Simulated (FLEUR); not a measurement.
# Collinear magnetic orders of Mn3GaC with FLEUR, part 2 of 2

A self-consistent run ends on one state, which hangs on the start. Several orders of Mn3GaC are started in FLEUR and their energies compared.

FLEUR MaX-R8.1; PBE; all-electron FLAPW, Dirac cores, scalar-relativistic bands.

So far. Step 2 (Order 1, typed as ferro +++): After 40 cycles the largest moment stands at 2.00 μB. Step 3 (Start 2: ferri ++-): It lies 16.8 meV a seeded atom over the first start, and its largest moment is 2.46 μB against 2.00 μB.

## Step 4: Run 3 (no spin polarisation)

Without spin polarisation no moment can form, so the difference from the other runs is what forming moments gains.

inp.xml

```
<?xml version="1.0" encoding="UTF-8" standalone="no"?>
<fleurInput fleurInputVersion="0.39">
   <comment>
      Mn3GaC
   </comment>
   <calculationSetup>
      <cutoffs Kmax="4.4" Gmax="13.2" GmaxXC="13.2" numbands="0"/>
      <scfLoop itmax="90" minDistance="0.00002" maxIterBroyd="15" imix="Anderson" alpha="0.05" precondParam="0.0" spinf="2.0" sdNocoIR="T"/>
      <coreElectrons ctail="T" frcor="F" kcrel="0" coretail_lmax="0"/>
      <xcFunctional name="pbe" relativisticCorrections="F"/>
      <magnetism jspins="1"/>
      <soc l_soc="F" theta="0.0" phi="0.0" spav="F"/>
      <expertModes spex="0" secvar="F"/>
      <geometryOptimization l_f="F" forcealpha="1.0" forcemix="BFGS" epsdisp="0.00001" epsforce="0.00001"/>
      <ldaU l_linMix="F" mixParam="0.05" spinf="1.0"/>
   </calculationSetup>
   <cell>
      <bzIntegration valenceElectrons="62.0" mode="hist" fermiSmearingEnergy="0.00183747">
         <kPointListSelection listName="default-1"/>
         <xi:include xmlns:xi="http://www.w3.org/2001/XInclude" href="kpts.xml"> </xi:include>
      </bzIntegration>
      <xi:include xmlns:xi="http://www.w3.org/2001/XInclude" href="sym.xml"> </xi:include>
      <bulkLattice scale="1.0">
         <bravaisMatrix>
            <row-1>    7.3623729814415997     0.0000000000000000     0.0000000000000000</row-1>
            <row-2>    0.0000000000000000     7.3623729814415997     0.0000000000000000</row-2>
            <row-3>    0.0000000000000000     0.0000000000000000     7.3623729814415997</row-3>
         </bravaisMatrix>
      </bulkLattice>
   </cell>
   <atomSpecies>
      <species name="Manganese (Mn)" element="Mn" atomicNumber="25">
         <mtSphere radius="2.29" gridPoints="757" logIncrement="0.016"/>
         <atomicCutoffs lmax="8" lnonsphr="6"/>
         <electronConfig flipSpins="F">
            <coreConfig>(1s1/2) (2s1/2) (2p1/2) (2p3/2)</coreConfig>
            <valenceConfig>(3s1/2) (3p1/2) (3p3/2) (4s1/2) (3d3/2) (3d5/2)</valenceConfig>
            <stateOccupation state="(3d3/2)" spinUp="1.000000" spinDown="1.000000"/>
            <stateOccupation state="(3d5/2)" spinUp="1.500000" spinDown="1.500000"/>
         </electronConfig>
         <energyParameters s="4" p="4" d="3" f="4"/>
         <lo type="SCLO" l="0" n="3" eDeriv="0"/>
         <lo type="SCLO" l="1" n="3" eDeriv="0"/>
      </species>
      <species name="Gallium (Ga)" element="Ga" atomicNumber="31">
         <mtSphere radius="2.78" gridPoints="919" logIncrement="0.014"/>
         <atomicCutoffs lmax="10" lnonsphr="8"/>
         <electronConfig flipSpins="F">
            <coreConfig>(1s1/2) (2s1/2) (2p1/2) (2p3/2) (3s1/2) (3p1/2) (3p3/2)</coreConfig>
            <valenceConfig>(4s1/2) (3d3/2) (3d5/2) (4p1/2) (4p3/2)</valenceConfig>
            <stateOccupation state="(4p1/2)" spinUp="0.166667" spinDown="0.166667"/>
            <stateOccupation state="(4p3/2)" spinUp="0.333333" spinDown="0.333333"/>
         </electronConfig>
         <energyParameters s="4" p="4" d="3" f="4"/>
      </species>
      <species name="Carbon (C)" element="C" atomicNumber="6">
         <mtSphere radius="1.3" gridPoints="431" logIncrement="0.024"/>
         <atomicCutoffs lmax="6" lnonsphr="4"/>
         <electronConfig flipSpins="F">
            <coreConfig>(1s1/2)</coreConfig>
            <valenceConfig>(2s1/2) (2p1/2) (2p3/2)</valenceConfig>
            <stateOccupation state="(2p1/2)" spinUp="0.333333" spinDown="0.333333"/>
            <stateOccupation state="(2p3/2)" spinUp="0.666667" spinDown="0.666667"/>
         </electronConfig>
         <energyParameters s="2" p="2" d="3" f="4"/>
      </species>
   </atomSpecies>
   <atomGroups>
      <atomGroup species="Manganese (Mn)">
         <relPos label="                   1">.0000000000 1.000/2.000 1.000/2.000</relPos>
         <relPos label="                   2">1.000/2.000 .0000000000 1.000/2.000</relPos>
         <relPos label="                   3">1.000/2.000 1.000/2.000 .0000000000</relPos>
         <force calculate="T" relaxXYZ="TTT"/>
      </atomGroup>
      <atomGroup species="Gallium (Ga)">
         <relPos label="                   4">.0000000000 .0000000000 .0000000000</relPos>
         <force calculate="T" relaxXYZ="TTT"/>
      </atomGroup>
      <atomGroup species="Carbon (C)">
         <relPos label="                   5">1.000/2.000 1.000/2.000 1.000/2.000</relPos>
         <force calculate="T" relaxXYZ="TTT"/>
      </atomGroup>
   </atomGroups>
   <output dos="F" band="F" slice="F">
      <bandDOS minEnergy="-.5*Htr" maxEnergy="0.5*Htr" sigma="0.015" storeEVData="T"/>
      <plotting iplot="0" polar="F">
         <plot TwoD="T" vec1="  1.0  0.0  0.0" vec2="  0.0  1.0  0.0" vec3="  0.0  0.0  1.0" zero="  0.0  0.0  0.0" file="plot"/>
      </plotting>
      <moessbauerParams electricFieldGradient="F" isomerShift="F" coreHyperfine="F" valenceHyperfine="F"/>
   </output>
</fleurInput>
```

crystal.txt

```
Mn3GaC
&input film=F cartesian=F /
3.89600000000  0.00000000000  0.00000000000
0.00000000000  3.89600000000  0.00000000000
0.00000000000  0.00000000000  3.89600000000
1.8897261246
1.0 1.0 1.0

5
25 0.00000000000  0.50000000000  0.50000000000
25 0.50000000000  0.00000000000  0.50000000000
25 0.50000000000  0.50000000000  0.00000000000
31 0.00000000000  0.00000000000  0.00000000000
6 0.50000000000  0.50000000000  0.50000000000

&kpt div1=8 div2=8 div3=8 gamma=T /
```

Started as:

```console
$ OMP_NUM_THREADS=1 inpgen -f crystal.txt > inpgen.log  # inp.xml is then edited as shown
$ OMP_NUM_THREADS=1 mpirun -n 2 fleur_MPI > fleur.log
```

Log:

```text
[banner, memory and clock lines left out]
Welcome to FLEUR        (www.flapw.de)
      MaX-Release 8.1          (www.max-centre.eu)

 ========== k-point set info ==========
 Selected k-point list: default-1
 k-point list type: mesh
 0 x 0 x 0
 Number of k points: 36

 [... set-up left out ...]
 Iteration:     1   Distance:      22.75777963 me/bohr^3
 Iteration:     2   Distance:      19.23581689 me/bohr^3
 Iteration:     3   Distance:       8.94644927 me/bohr^3
 Iteration:     4   Distance:       7.93877940 me/bohr^3
 Iteration:     5   Distance:       6.21811819 me/bohr^3
[...]
<FermiEnergy value="0.4244848325" units="Htr"/>
         [... left out ...]
         <totalEnergy value="    -5458.1760816347" units="Htr">
            <sumOfEigenvalues value="    -3137.2989723303">
               <coreElectrons value="-3105.6559851381"/>
               <valenceElectrons value="-31.6429871922"/>
            </sumOfEigenvalues>
         [... left out ...]
            <freeEnergy value="-5458.1793278166"/>
            <extrapolationTo0K value="-5458.1777047257"/>
         </totalEnergy>
         <densityConvergence units="me/bohr^3">
            <chargeDensity spin="1" distance="0.0000137666"/>
         </densityConvergence>
      </iteration>
```

Elapsed: 69 s, on 2 MPI ranks of Arm Neoverse V1, shared host; peak memory 0.15 GiB; 2.3 min of CPU time.

This step gave:

| Quantity | Value |
| --- | --- |
| free energy | -148524.6259 eV |
| program's band gap on this mesh (in a metal only a level spacing) | 0.003198 eV |
| final state | non-magnetic (no spin polarisation) |

It lies 218 meV a seeded atom over the first start.

## Step 5: A faulty input

An input with a fault is tried, to see how the program answers.

inp.xml

```
<?xml version="1.0" encoding="UTF-8" standalone="no"?>
<fleurInput fleurInputVersion="0.39">
   <comment>
      Mn3GaC
   </comment>
   <calculationSetup>
      <cutoffs Kmax="4.4" Gmax="13.2" GmaxXC="13.2" numbands="0"/>
      <scfLoop itmax="50" minDistance="0.00002" maxIterBroyd="15" imix="Anderson" alpha="0.05" precondParam="0.0" spinf="2.0" sdNocoIR="T"/>
      <coreElectrons ctail="T" frcor="F" kcrel="0" coretail_lmax="0"/>
      <xcFunctional name="pbe" relativisticCorrections="F"/>
      <magnetism jspins="2"/>
      <soc l_soc="F" theta="0.0" phi="0.0" spav="F"/>
      <expertModes spex="0" secvar="F"/>
      <geometryOptimization l_f="F" forcealpha="1.0" forcemix="BFGS" epsdisp="0.00001" epsforce="0.00001"/>
      <ldaU l_linMix="F" mixParam="0.05" spinf="1.0"/>
   </calculationSetup>
   <cell>
      <bzIntegration valenceElectrons="62.0" mode="hist" fermiSmearingEnergy="0.00183747">
         <kPointListSelection listName="default-1"/>
         <xi:include xmlns:xi="http://www.w3.org/2001/XInclude" href="kpts.xml"> </xi:include>
      </bzIntegration>
      <xi:include xmlns:xi="http://www.w3.org/2001/XInclude" href="sym.xml"> </xi:include>
      <bulkLattice scale="1.0">
         <bravaisMatrix>
            <row-1>    7.3623729814415997     0.0000000000000000     0.0000000000000000</row-1>
            <row-2>    0.0000000000000000     7.3623729814415997     0.0000000000000000</row-2>
            <row-3>    0.0000000000000000     0.0000000000000000     7.3623729814415997</row-3>
         </bravaisMatrix>
      </bulkLattice>
   </cell>
   <atomSpecies>
      <species name="Manganese 3.502" element="Mn" atomicNumber="25">
         <mtSphere radius="2.29" gridPoints="757" logIncrement="0.016"/>
         <atomicCutoffs lmax="8" lnonsphr="6"/>
         <electronConfig flipSpins="F">
            <coreConfig>(1s1/2) (2s1/2) (2p1/2) (2p3/2)</coreConfig>
            <valenceConfig>(3s1/2) (3p1/2) (3p3/2) (4s1/2) (3d3/2) (3d5/2)</valenceConfig>
            <stateOccupation state="(3d3/2)" spinUp="1.251" spinDown="0.749"/>
            <stateOccupation state="(3d5/2)" spinUp="3.0" spinDown="0.0"/>
         </electronConfig>
         <energyParameters s="4" p="4" d="3" f="4"/>
      </species>
      <species name="Gallium (Ga)" element="Ga" atomicNumber="31">
         <mtSphere radius="2.78" gridPoints="919" logIncrement="0.014"/>
         <atomicCutoffs lmax="10" lnonsphr="8"/>
         <electronConfig flipSpins="F">
            <coreConfig>(1s1/2) (2s1/2) (2p1/2) (2p3/2) (3s1/2) (3p1/2) (3p3/2)</coreConfig>
            <valenceConfig>(4s1/2) (3d3/2) (3d5/2) (4p1/2) (4p3/2)</valenceConfig>
            <stateOccupation state="(4p1/2)" spinUp="0.166667" spinDown="0.166667"/>
            <stateOccupation state="(4p3/2)" spinUp="0.333333" spinDown="0.333333"/>
         </electronConfig>
         <energyParameters s="4" p="4" d="3" f="4"/>
      </species>
      <species name="Carbon (C)" element="C" atomicNumber="6">
         <mtSphere radius="1.3" gridPoints="431" logIncrement="0.024"/>
         <atomicCutoffs lmax="6" lnonsphr="4"/>
         <electronConfig flipSpins="F">
            <coreConfig>(1s1/2)</coreConfig>
            <valenceConfig>(2s1/2) (2p1/2) (2p3/2)</valenceConfig>
            <stateOccupation state="(2p1/2)" spinUp="0.333333" spinDown="0.333333"/>
            <stateOccupation state="(2p3/2)" spinUp="0.666667" spinDown="0.666667"/>
         </electronConfig>
         <energyParameters s="2" p="2" d="3" f="4"/>
      </species>
   </atomSpecies>
   <atomGroups>
      <atomGroup species="Manganese 3.502">
         <relPos label="                   1">.0000000000 1.000/2.000 1.000/2.000</relPos>
         <relPos label="                   2">1.000/2.000 .0000000000 1.000/2.000</relPos>
         <relPos label="                   3">1.000/2.000 1.000/2.000 .0000000000</relPos>
         <force calculate="T" relaxXYZ="TTT"/>
      </atomGroup>
      <atomGroup species="Gallium (Ga)">
         <relPos label="                   4">.0000000000 .0000000000 .0000000000</relPos>
         <force calculate="T" relaxXYZ="TTT"/>
      </atomGroup>
      <atomGroup species="Carbon (C)">
         <relPos label="                   5">1.000/2.000 1.000/2.000 1.000/2.000</relPos>
         <force calculate="T" relaxXYZ="TTT"/>
      </atomGroup>
   </atomGroups>
   <output dos="F" band="F" slice="F">
      <bandDOS minEnergy="-.5*Htr" maxEnergy="0.5*Htr" sigma="0.015" storeEVData="T"/>
      <plotting iplot="0" polar="F">
         <plot TwoD="T" vec1="  1.0  0.0  0.0" vec2="  0.0  1.0  0.0" vec3="  0.0  0.0  1.0" zero="  0.0  0.0  0.0" file="plot"/>
      </plotting>
      <moessbauerParams electricFieldGradient="F" isomerShift="F" coreHyperfine="F" valenceHyperfine="F"/>
   </output>
</fleurInput>
```

crystal.txt

```
Mn3GaC
&input film=F cartesian=F /
3.89600000000  0.00000000000  0.00000000000
0.00000000000  3.89600000000  0.00000000000
0.00000000000  0.00000000000  3.89600000000
1.8897261246
1.0 1.0 1.0

5
25 0.00000000000  0.50000000000  0.50000000000 : 3.502
25 0.50000000000  0.00000000000  0.50000000000 : 3.502
25 0.50000000000  0.50000000000  0.00000000000 : 3.502
31 0.00000000000  0.00000000000  0.00000000000
6 0.50000000000  0.50000000000  0.50000000000

&kpt div1=8 div2=8 div3=8 gamma=T /
```

Log:

```text
[banner, memory and clock lines left out]
Welcome to FLEUR        (www.flapw.de)
      MaX-Release 8.1          (www.max-centre.eu)

 ========== k-point set info ==========
 Selected k-point list: default-1
 k-point list type: mesh
 0 x 0 x 0
 Number of k points: 36

 [... set-up left out ...]
 Iteration:     1   Distance:     207.69776881 me/bohr^3
 Iteration:     2   Distance:     187.28235557 me/bohr^3
 Iteration:     3   Distance:     103.62767503 me/bohr^3
 Iteration:     4   Distance:      84.39075993 me/bohr^3
 Iteration:     5   Distance:      23.96470579 me/bohr^3
 Iteration:     6   Distance:      11.46865421 me/bohr^3
 Iteration:     7   Distance:       3.53241202 me/bohr^3
 Iteration:     8   Distance:       3.46825977 me/bohr^3
 Iteration:     9   Distance:       1.84732669 me/bohr^3
 Iteration:    10   Distance:       1.88477587 me/bohr^3
 Iteration:    11   Distance:       0.39279600 me/bohr^3
 Iteration:    12   Distance:       0.38451946 me/bohr^3
 Iteration:    13   Distance:       0.08362544 me/bohr^3
 Iteration:    14   Distance:       0.04622244 me/bohr^3
[... lines left out ...]
 Iteration:    19   Distance:       0.00240831 me/bohr^3
 Iteration:    20   Distance:       0.00193777 me/bohr^3
 Iteration:    21   Distance:       0.00058839 me/bohr^3
 Iteration:    22   Distance:       0.00013270 me/bohr^3
 Iteration:    23   Distance:       0.00021692 me/bohr^3
 Iteration:    24   Distance:       0.00005490 me/bohr^3
 Iteration:    25   Distance:       0.00001396 me/bohr^3

 ********************************************************************
 Run finished successfully
 Stop message:
   all done
 ********************************************************************

--- out.xml (last complete iteration) ---
<iteration numberForCurrentRun="   25" overallNumber="   25">
         [... left out ...]
         <bandgap value="0.0000002747" units="eV"/>
         <sumValenceSingleParticleEnergies value="14.3973945785" units="Htr"/>
         <FermiEnergy value="0.9363940030" units="Htr"/>
         [... left out ...]
         <magneticMomentsInMTSpheres units="muBohr">
            <globalMagMoment atomType="1" vec="0.00000   0.00000   0.00000"/>
            <globalMagMoment atomType="2" vec="0.00000   0.00000   0.00000"/>
            <globalMagMoment atomType="3" vec="0.00000   0.00000   0.00000"/>
         </magneticMomentsInMTSpheres>
         [... left out ...]
         <totalEnergy value="    -5400.7396260053" units="Htr">
            <sumOfEigenvalues value="    -3119.5498428042">
               <coreElectrons value="-3133.9472373827"/>
               <valenceElectrons value="14.3973945785"/>
            </sumOfEigenvalues>
         [... left out ...]
            <freeEnergy value="-5400.7400339587"/>
            <extrapolationTo0K value="-5400.7398299820"/>
         </totalEnergy>
         <densityConvergence units="me/bohr^3">
            <chargeDensity spin="1" distance="0.0000099756"/>
            <chargeDensity spin="2" distance="0.0000070358"/>
            <overallChargeDensity distance="0.0000139626"/>
            <spinDensity distance="0.0000101527"/>
         </densityConvergence>
      </iteration>
```

The job ended after 2.6 min (2 MPI ranks; peak memory 0.18 GiB; 5.2 min of CPU time).

Convergence was reached, yet the input spoils the result.

The fault in the input: semicore states without local orbitals.

Side by side:

| quantity | this run | first run | difference |
| --- | --- | --- | --- |
| largest moment (μB) | 0 | 2.0021 | -2.00 |
| magnetization (μB) | 0 | 5.7439 | -5.74 |
| free energy (eV) | -146961.62 | -148525.28 | 1564 |

The two runs differ clearly in the largest moment: 0 μB against 2.00 μB.

Semicore states counted as valence have no basis functions without local orbitals, so their electrons fill higher states.

## Step 6: Ranking

Free energies are divided by the number of seeded atoms.

Orders:

| start | final state | typed order kept | energy over the lowest (meV a seeded atom) | largest sphere moment (μB) | net moment (μB a primitive cell) | mesh matched | CPU time (s) |
| --- | --- | --- | --- | --- | --- | --- | --- |
| ferro +++ | ferromagnetic, with opposed induced moments | yes | 0 | 2.002 | 5.744 | yes | 514.2 |
| ferri ++- | ferrimagnetic | yes | 16.78 | 2.46 | 0.6139 | yes | 1172 |
| no spin polarisation | non-magnetic | - | 218.1 | 0 | 0 | yes | 137.4 |

## Step 7: What came out

```yaml
lowest_state_found: ferromagnetic (typed ferro +++)
largest_site_spin_moment: 2.00 μB
next_finished_state: ferrimagnetic, 16.8 meV a seeded atom higher
energy_gained_by_spin_polarisation: 218 meV a seeded atom
```

In words: The lowest state found is ferromagnetic, reached from the start ferro +++, with moments up to 2.00 μB. The next finished state costs 17 meV a seeded atom. Forming the largest moments gains far more than ordering them, so they should outlast the ordering temperature. This is the lowest of 3 finished starts, no proof of the ground state.

[Logs and program files are shortened in this print: banners, set-up blocks, solver, clock and traceback lines can be left out without a mark of their own.]

[Logs are printed without paths, hosts, clocks, repeated set-up lines and the standing remarks that a program may print on its own settings, such as how far it seeks lower states.]

[Hosts, paths, dates, database ids (printed as entryN), source tags and the programs' standing remarks are cut or masked in the printed files.]

[Where a cell is said to come from a database of computed structures, the database is the Materials Project.]
